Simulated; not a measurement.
## Charge state −1 of H_i (bond centre, by P) in BP (F-43m)

One charge state (−1) of a hydrogen interstitial in BP (F-43m), run in a cell of 54 host atoms with 1 H put in.

Main program and level: unnamed code; plane-wave PAW DFT, r2SCAN; relaxation and single points of a defect supercell at fixed charge in a uniform background.

### 1. Set-up

The cell holds 55 atoms: 27 B, 27 P and 1 H. Its edges and angles: a = 9.623 Å, b = 9.623 Å, c = 9.623 Å, α = 60.0°, β = 60.0°, γ = 60.0°. It derives from BP (space group F-43m). Nearest the centre at fractional (0.292, 0.625, 0.625): H55 at 0.00 Å, B35 at 0.98 Å, P10 at 0.98 Å, P28 at 2.47 Å, P16 at 2.47 Å, P12 at 2.47 Å, B29 at 2.47 Å, B33 at 2.47 Å. The cell carries charge −1.

Coordinates:

```xyz
55
Lattice="0.0000 6.8048 6.8048 6.8048 0.0000 6.8048 6.8048 6.8048 0.0000" Properties=species:S:1:pos:R:3 pbc="T T T"
B     0.0000    0.0000    0.0000
P     3.4024    3.4024    3.4024
B     2.2683    2.2683    0.0000
P     5.6707    5.6707    3.4024
B     4.5365    4.5365    0.0000
P     7.9389    7.9389    3.4024
B     2.2683    0.0000    2.2683
P     5.6707    3.4024    5.6707
B     4.5365    2.2683    2.2683
P     7.9389    5.6707    5.6707
B     6.8048    4.5365    2.2683
P    10.2072    7.9389    5.6707
B     4.5365    0.0000    4.5365
P     7.9389    3.4024    7.9389
B     6.8048    2.2683    4.5365
P    10.2072    5.6707    7.9389
B     9.0731    4.5365    4.5365
P    12.4755    7.9389    7.9389
B     0.0000    2.2683    2.2683
P     3.4024    5.6707    5.6707
B     2.2683    4.5365    2.2683
P     5.6707    7.9389    5.6707
B     4.5365    6.8048    2.2683
P     7.9389   10.2072    5.6707
B     2.2683    2.2683    4.5365
P     5.6707    5.6707    7.9389
B     4.5365    4.5365    4.5365
P     7.9389    7.9389    7.9389
B     6.8048    6.8048    4.5365
P    10.2072   10.2072    7.9389
B     4.5365    2.2683    6.8048
P     7.9389    5.6707   10.2072
B     6.8048    4.5365    6.8048
P    10.2072    7.9389   10.2072
B     9.0731    6.8048    6.8048
P    12.4755   10.2072   10.2072
B     0.0000    4.5365    4.5365
P     3.4024    7.9389    7.9389
B     2.2683    6.8048    4.5365
P     5.6707   10.2072    7.9389
B     4.5365    9.0731    4.5365
P     7.9389   12.4755    7.9389
B     2.2683    4.5365    6.8048
P     5.6707    7.9389   10.2072
B     4.5365    6.8048    6.8048
P     7.9389   10.2072   10.2072
B     6.8048    9.0731    6.8048
P    10.2072   12.4755   10.2072
B     4.5365    4.5365    9.0731
P     7.9389    7.9389   12.4755
B     6.8048    6.8048    9.0731
P    10.2072   10.2072   12.4755
B     9.0731    9.0731    9.0731
P    12.4755   12.4755   12.4755
H     8.5060    6.2377    6.2377
```

The host's dielectric constants go in as inputs: 9.31 for the electrons alone, 9.42 with the ions, computed on the host (DFPT, PBEsol, on the r2SCAN cell), and a cell off the functional's own equilibrium shifts the ionic part.

The cell's shortest repeat is 9.6 Å.

### 2. Relaxing the atoms, r2SCAN

Each atom starts 0.05 Å or so off its site in a random direction: a symmetric start keeps its symmetry, and would miss off-centre moves and Jahn–Teller distortions. Forces are taken on a 2×2×2 shifted mesh. The cell holds 1 electron more than the neutral one, with a uniform background that keeps it neutral on the whole.

File qm1.relax/input.yaml:

```yaml
crystal:
  lattice:
    - [0.0, 2.26826757, 2.26826757]
    - [2.26826757, 0.0, 2.26826757]
    - [2.26826757, 2.26826757, 0.0]
  atoms:
    - { symbol: B, position: [0.0, 0.0, 0.0] }
    - { symbol: P, position: [0.75, 0.75, 0.75] }
  supercell: [3, 3, 3]
  defects: [{ interstitial: { symbol: H, position: [0.291667, 0.625, 0.625] } }]
total_charge: -1
basis:
  ecutwfc: 500
  xc_grid: 2
hamiltonian:
  xc: r2scan
kpoints:
  mp_grid: { grid: [2, 2, 2], shift: [0.5, 0.5, 0.5] }
scf:
  occupations: { method: fixed }
  max_iter: 60
output:
  forces: true
  charged_corrections: { epsilon: 9.31, static_epsilon: 9.42 }
relax:
  f_tol: 0.02
  max_steps: 80
  random_displacement: { amplitude: 0.05, seed: 5827 }
checkpoint:
  write: "../qm1.relax.run"
  compress: false
  write_wavefunctions: true
  write_every: 100000
```

Launch:

```sh
$ dft run input.yaml --threads 4 --pin off --max-ram 7536MiB --backend cpu --events-out ev --progress --plain --runs-dir out
```

Numbers of over 12 decimals in the logs are rounded to 6 here.

Output:

```text
[... repeated set-up lines and file paths are left out, and long positions are rounded to six places ...]
Engine: dft, aarch64-unknown-linux-gnu
Pseudopotentials: kind: paw
Pseudopotential: B, paw, valence charge 3, recommended cutoff 500 eV (meta_gga), B.paw
Pseudopotential: P, paw, valence charge 5, recommended cutoff 500 eV (meta_gga), P.paw
Pseudopotential: H, paw, valence charge 1, recommended cutoff 500 eV (meta_gga), H.paw
Functional definition: r2SCAN
  parameter k0 = 0.174
  parameter k1 = 0.065
  parameter a1 = 4.9479
  exchange = r2scan_x(k0 = k0, k1 = k1, a1 = a1)
  correlation = r2scan_c
Crystal: 55 atoms, lattice volume = 630.197 Å³
Basis set: ecut = 500 eV, 16049 PW (Γ), exchange–correlation on 144×144×144 points (8 copies of the dense FFT grid, shifted against one another)
Bands: 164, of which v1, the nominal top of the filled ones, is band 109 counted from 1 (108 counted from 0)
Symmetry: 1 space group operations
k-points: 4 of 8 (time reversal used)
Non-local potential: B, projectors of the file, l = 0: 2, l = 1: 2, l = 2: 1
Non-local potential: P, projectors of the file, l = 0: 2, l = 1: 2, l = 2: 2
Non-local potential: H, projectors of the file, l = 0: 2, l = 1: 1
PAW form: soft (Blöchl's): semilocal exchange-correlation on the pseudo side does not see the compensation charge
PAW frozen core: B, regenerated for the run's functional (the file was generated under x = pbe(κ = 0.804, μ = 0.219515), c = pbe(β = 0.066725))
PAW frozen core: P, regenerated for the run's functional (the file was generated under x = pbe(κ = 0.804, μ = 0.219515), c = pbe(β = 0.066725))
PAW one-centre angular grid: B, 302 points (default); XC on 160 Gauss nodes
PAW one-centre angular grid: P, 302 points (default); XC on 160 Gauss nodes
PAW one-centre angular grid: H, 302 points (default); XC on 160 Gauss nodes
Initial density: superposition of atomic densities (neutral atoms scaled as one to the charged cell's electrons: chi_scale 0, normalization atom), corrected by the library's trained network
Initial wavefunctions: pseudopotential atomic-orbital guess
Functional: x = r2scan, c = r2scan; τ floored in thin density (d = 2e-4 eV/Å³)
SCF iter   1: F=—  HF=-24745.957473 eV  |F-HF|=—  |Δ(HF+E_count)|=         —  Δρ=9.30e-3  dr2=1.26e0  dr2_τ=3.66e0  ethr=1.77e-3  ⟨swp⟩=6.0  Hψ=2331  notcnv=0  defer=210
preconditioner: auto → Resta (q_TF=auto, 2.286 Å⁻¹)  ε∞=4.6  [insulator: Δε(μ)=0.044 eV  Ē_g=11.565 eV  n_scr=136 (ndim 8)  ℏωp=21.8 eV  f_vac=0.000  ε∞_Penn≈4.6]
SCF iter   2: F=—  HF=-24746.546400 eV  |F-HF|=—  |Δ(HF+E_count)|=   5.89e-1  Δρ=5.25e-3  dr2=2.12e-1  dr2_τ=4.21e-3  ethr=5.78e-4  ⟨swp⟩=3.2  Hψ=1147  notcnv=0  defer=212
SCF iter   3: F=—  HF=-24746.495057 eV  |F-HF|=—  |Δ(HF+E_count)|=   5.13e-2  Δρ=1.38e-3  dr2=8.10e-3  dr2_τ=8.00e-4  ethr=9.72e-5  ⟨swp⟩=3.8  Hψ=924  notcnv=0  defer=212
SCF iter   4: F=—  HF=-24746.496200 eV  |F-HF|=—  |Δ(HF+E_count)|=   1.14e-3  Δρ=3.06e-4  dr2=5.27e-4  dr2_τ=4.07e-5  ethr=3.71e-6  ⟨swp⟩=2.5  Hψ=1102  notcnv=0  defer=212
SCF iter   5: F=—  HF=-24746.496309 eV  |F-HF|=—  |Δ(HF+E_count)|=   1.09e-4  Δρ=6.38e-5  dr2=3.71e-5  dr2_τ=2.30e-6  ethr=2.42e-7  ⟨swp⟩=2.0  Hψ=901  notcnv=0  defer=212
SCF iter   6: F=-24746.496317 eV  HF=-24746.496317 eV  |F-HF|=2.05e-7  |Δ(HF+E_count)|=   8.49e-6  Δρ=1.73e-5  dr2=2.25e-6  dr2_τ=9.49e-8  ethr=4.59e-9  ⟨swp⟩=6.0  Hψ=1998  notcnv=0
SCF 1 converged in 6 iterations: F = -24746.496317 eV  dr2 = 2.25e-6
  greatest PAW one-centre occupation: 0.788 electrons in one spin orbital (limit 2), on the P atom at site 9 (counted from 0), in its partial waves of l = 0
relax step   1: F+E_penalty+E_count = -24746.49631724 eV  Δ(F+E_penalty+E_count) = +0.000e0 eV  max|allowed force component| = 1.339e1 eV/Å  Δτ_max = 0.0000 Å  (6 SCF iters, dr2 threshold 1.00e-5 eV, accepted)
[... the SCF cycles and remarks between the steps are left out from here to the last step ...]
relax step   2: F+E_penalty+E_count = -24750.57330937 eV  Δ(F+E_penalty+E_count) = -4.077e0 eV  max|allowed force component| = 6.572e0 eV/Å  Δτ_max = 0.1410 Å  (5 SCF iters, dr2 threshold 1.00e-4 eV, accepted)
relax step   3: F+E_penalty+E_count = -24752.35271231 eV  Δ(F+E_penalty+E_count) = -1.779e0 eV  max|allowed force component| = 3.184e0 eV/Å  Δτ_max = 0.2000 Å  (6 SCF iters, dr2 threshold 1.00e-4 eV, accepted)
relax step   4: F+E_penalty+E_count = -24752.96951448 eV  Δ(F+E_penalty+E_count) = -6.168e-1 eV  max|allowed force component| = 1.144e0 eV/Å  Δτ_max = 0.1356 Å  (5 SCF iters, dr2 threshold 1.00e-4 eV, accepted)
relax step   5: F+E_penalty+E_count = -24753.06408464 eV  Δ(F+E_penalty+E_count) = -9.457e-2 eV  max|allowed force component| = 8.161e-1 eV/Å  Δτ_max = 0.0738 Å  (5 SCF iters, dr2 threshold 1.00e-4 eV, accepted)
relax step   6: F+E_penalty+E_count = -24753.15138747 eV  Δ(F+E_penalty+E_count) = -8.730e-2 eV  max|allowed force component| = 4.410e-1 eV/Å  Δτ_max = 0.0888 Å  (5 SCF iters, dr2 threshold 8.60e-5 eV, accepted)
relax step   7: F+E_penalty+E_count = -24753.15331398 eV  Δ(F+E_penalty+E_count) = -1.927e-3 eV  max|allowed force component| = 2.067e-1 eV/Å  Δτ_max = 0.0516 Å  (4 SCF iters, dr2 threshold 5.68e-5 eV, accepted)
relax step   8: F+E_penalty+E_count = -24753.16580056 eV  Δ(F+E_penalty+E_count) = -1.249e-2 eV  max|allowed force component| = 2.531e-2 eV/Å  Δτ_max = 0.0235 Å  (4 SCF iters, dr2 threshold 9.39e-6 eV, accepted)
SCF iter   1: F=—  HF=-24753.166219 eV  |F-HF|=—  |Δ(HF+E_count)|=         —  Δρ=1.33e-4  dr2=1.45e-4  dr2_τ=7.08e-5  ethr=6.22e-7  ⟨swp⟩=6.0  Hψ=1320  notcnv=0  defer=212
SCF iter   2: F=—  HF=-24753.166251 eV  |F-HF|=—  |Δ(HF+E_count)|=   3.22e-5  Δρ=7.06e-5  dr2=2.55e-5  dr2_τ=4.48e-7  ethr=6.64e-8  ⟨swp⟩=2.0  Hψ=960  notcnv=0  defer=212
SCF iter   3: F=—  HF=-24753.166035 eV  |F-HF|=—  |Δ(HF+E_count)|=   2.16e-4  Δρ=1.79e-5  dr2=1.69e-6  dr2_τ=6.77e-8  ethr=1.17e-8  ⟨swp⟩=2.0  Hψ=813  notcnv=0  defer=211
SCF iter   4: F=-24753.166036 eV  HF=-24753.166036 eV  |F-HF|=2.11e-8  |Δ(HF+E_count)|=   5.18e-7  Δρ=3.64e-6  dr2=7.81e-8  dr2_τ=3.83e-9  ethr=4.59e-11  ⟨swp⟩=4.0  Hψ=2430  notcnv=0
SCF 9 converged in 4 iterations: F = -24753.166036 eV  dr2 = 7.81e-8
relax step   9: F+E_penalty+E_count = -24753.16603584 eV  Δ(F+E_penalty+E_count) = -2.353e-4 eV  max|allowed force component| = 1.879e-3 eV/Å  Δτ_max = 0.0062 Å  (4 SCF iters, accepted)
NSCF: frozen V_eff on 4 k-points
the band table was solved once a step of the walk had ended and its energy, with any forces and stress, was formed, with the checks that follow a solve (3788 applications of the Hamiltonian). They found nothing against the state; [...]
iter 1 solved again at ethr=3.58e-11 eV; its pass at ethr=3.10e-3 eV (dr2=7.80e-8 eV) is discarded
SCF iter   1: F=—  HF=-24753.166036 eV  |F-HF|=—  |Δ(HF+E_count)|=         —  Δρ=3.64e-6  dr2=7.82e-8  dr2_τ=3.83e-9  ethr=3.58e-11  ⟨swp⟩=1.0  Hψ=1828  notcnv=0
SCF iter   2: F=-24753.166036 eV  HF=-24753.166036 eV  |F-HF|=1.47e-8  |Δ(HF+E_count)|=   2.29e-8  Δρ=2.19e-6  dr2=2.52e-8  dr2_τ=7.72e-10  ethr=3.58e-11  ⟨swp⟩=4.5  Hψ=1529  notcnv=0
SCF 10 converged in 2 iterations: F = -24753.166036 eV  dr2 = 2.52e-8
NSCF: frozen V_eff on 4 k-points
the band table was solved once a step of the walk had ended and its energy, with any forces and stress, was formed, with the checks that follow a solve (2441 applications of the Hamiltonian). They found nothing against the state; [...]
SCF converged after 2 iterations
Free energy (F): -24753.166036 eV
Harris-Foulkes:  -24753.166036 eV  (|F-HF|=1.47e-8)
Internal energy: -24753.166036 eV  (E = F + TS)
E sigma→0 (E₀):  -24753.166036 eV
Fermi energy:    10.339611 eV
--- Per-component energies (eV) ---
  E_band       = 526.772938
  E_kinetic    = 3325.728898
  E_local      = -1840.014461  (includes V_loc(G=0)·N_el)
  E_nonlocal   = 1199.219235
  E_hartree    = 474.707430
  E_xc         = -2483.663559
  E_vxc        = -2954.361145  (∫ρ·V_xc dr)
  E_paw        = -17709.354476  (= ΣΔE_a)
  E_vpaw       = -288.560650  (= ΣTr[D̂ρ^β])
  E_aug_tail   = -0.000522  (compensation charges beyond the density's cutoff)
  E_vtau       = 135.346389  (kinetic-family band-sum trace: ∫τ·v_τ [+ j·A + Jᵃ·Aᵃ] dr)
  E_ewald      = -7716.837908
  E_core_change = -2.950674  (= ΣΔE_core)
  E_smearing   = -0.000000  (= −TS)
  E_closure    = 0.000000  (closes the sum)
  E_deformation_potential = -16.307025  (in the stress; not in F)
  Σ components = -24753.166036   (vs F -24753.166036, Δ=0.00e0)
--- Forces (eV/Å), atoms counted from 1 ---
  atom   1  B      0.00038343    -0.00016326    -0.00009805
  atom   2  P     -0.00037653    -0.00022550    -0.00027926
  [... 7 atoms left out ...]
  atom  10  P     -0.00110287    -0.00092613    -0.00122683
  [... 1 atom left out ...]
  atom  12  P     -0.00079277    -0.00080435     0.00091995
  [... 3 atoms left out ...]
  atom  16  P     -0.00067782     0.00111688    -0.00019183
  atom  17  B     -0.00188404    -0.00085238    -0.00084185
  [... 10 atoms left out ...]
  atom  28  P      0.00158695    -0.00079077    -0.00032250
  atom  29  B     -0.00078594    -0.00184281    -0.00077178
  [... 3 atoms left out ...]
  atom  33  B     -0.00083221    -0.00079726    -0.00195365
  [... 1 atom left out ...]
  atom  35  B      0.00044240     0.00067867     0.00097534
  [... 15 atoms left out ...]
  atom  51  B      0.00011465     0.00005621    -0.00041916
  [... 3 atoms left out ...]
  atom  55  H      0.00116661     0.00114420     0.00030178
  max |Σ_I F_I| component: 4.60e-3 eV/Å
--- Charged-cell corrections in eV (Makov–Payne, q = -1.000 e, ε = 9.420) ---
  F (periodic)     = -24753.166036  (uncorrected; the corrections below are reported, never added to it)
  E_corr1          = +0.257485  (monopole, q²α_M/2εL)
  F Makov-Payne    = -24752.908551  (F + E_corr1; no measured alignment; for a localised charge, not one spread in a band: unchecked)
  no potential alignment in this run, which stands beside a crystal: run the host's input off dft write-host-input, and read the two finished runs by dft place-levels (neither reads a slab, a wire or a sheet, whose cell leaves a vacuum)
--- Band table (eV) ---
  k-point 0: bands = ["-6.9775", "-5.9546", "-5.3342", "-5.2676", [... 156 left out ...] "15.7879", "15.7880", "16.5849", "16.8129"]
  k-point 1: bands = ["-6.6301", "-6.2934", "-5.9318", "-5.6251", [... 156 left out ...] "15.7198", "15.7828", "15.8382", "15.8681"]
  [... further k-points left out ...]
--- Relaxed structure (9 steps of the walk, 9 accepted, 0 SCFs on fresh bases) ---
  F+E_penalty+E_count = -24753.16603584 eV   max|allowed force component| = 1.879e-3 eV/Å
  atoms:
    - { symbol: B, position: [2.2682825313724965e-5, 0.000558, 0.000941] }
    - { symbol: P, position: [0.250312, 0.250116, 0.250501] }
    [... 7 atoms left out ...]
    - { symbol: P, position: [0.221096, 0.555073, 0.555453] }
    [... 1 atom left out ...]
    - { symbol: P, position: [0.250946, 0.584918, 0.919771] }
    [... 3 atoms left out ...]
    - { symbol: P, position: [0.250944, 0.919390, 0.585306] }
    - { symbol: B, position: [-0.008616, 0.668291, 0.668673] }
    [... 10 atoms left out ...]
    - { symbol: P, position: [0.585419, 0.584916, 0.585304] }
    - { symbol: B, position: [0.334315, 0.325359, 0.668671] }
    [... 3 atoms left out ...]
    - { symbol: B, position: [0.334315, 0.668288, 0.325737] }
    [... 1 atom left out ...]
    - { symbol: B, position: [0.343868, 0.677841, 0.678223] }
    [... 15 atoms left out ...]
    - { symbol: B, position: [0.665675, 0.667102, 0.335240] }
    [... 3 atoms left out ...]
    - { symbol: H, position: [0.293591, 0.627563, 0.627871] }
```

The job ended after 3.5 min (4 threads of Arm Neoverse V1, shared host; peak memory 3 GiB).

Relaxation path:

```
step  energy less that of the first step (eV)  largest force component (eV/Å)
   1                                   0.0000                         13.3943
   2                                  -4.0770                          6.5715
   3                                  -5.8564                          3.1840
   4                                  -6.4732                          1.1442
   5                                  -6.5678                          0.8161
   6                                  -6.6551                          0.4410
   7                                  -6.6570                          0.2067
   8                                  -6.6695                          0.0253
   9                                  -6.6697                          0.0019
```

The atoms that moved most (Å, from the sites as typed, ahead of the random displacement, the mean shift of all atoms taken out):

```
atom      dx      dy      dz  length
 P10  -0.386  -0.386  -0.386   0.669
 B35   0.151   0.151   0.151   0.261
 B33  -0.045  -0.045   0.021   0.066
 B17   0.021  -0.045  -0.045   0.066
 B29  -0.045   0.021  -0.045   0.066
 H55   0.033   0.033   0.033   0.057
 P16   0.028   0.020   0.028   0.044
 P28   0.020   0.028   0.028   0.044
```

The largest force component ends at 0.0019 eV/Å, within the tolerance of 0.02 eV/Å. The energy fell by 6.67 eV, counted from the randomly displaced start.

Neighbours of H55 at the end:

```
atom  distance (Å)
 B35         1.186
 P10         1.708
 P16         2.467
 P28         2.467
 P12         2.468
 B33         2.576
 B29         2.576
 B17         2.576
```

Among the bonds that opened: P10–B35 1.96 to 2.89 Å.

[end of part 1 of 2]

[Logs are printed without paths, hosts, clocks, repeated set-up lines and the standing remarks that a program may print on its own settings, such as how far it seeks lower states.]

[Hosts, paths, dates, database ids (printed as entryN), source tags and the programs' standing remarks are cut or masked in the printed files.]

[A defect's name tells the site on which it was built; relaxed atoms can leave that site.]

[For some hosts the program warned that the k-mesh of the response run may be too coarse for force constants and the static dielectric constant; such warnings are not shown here.]
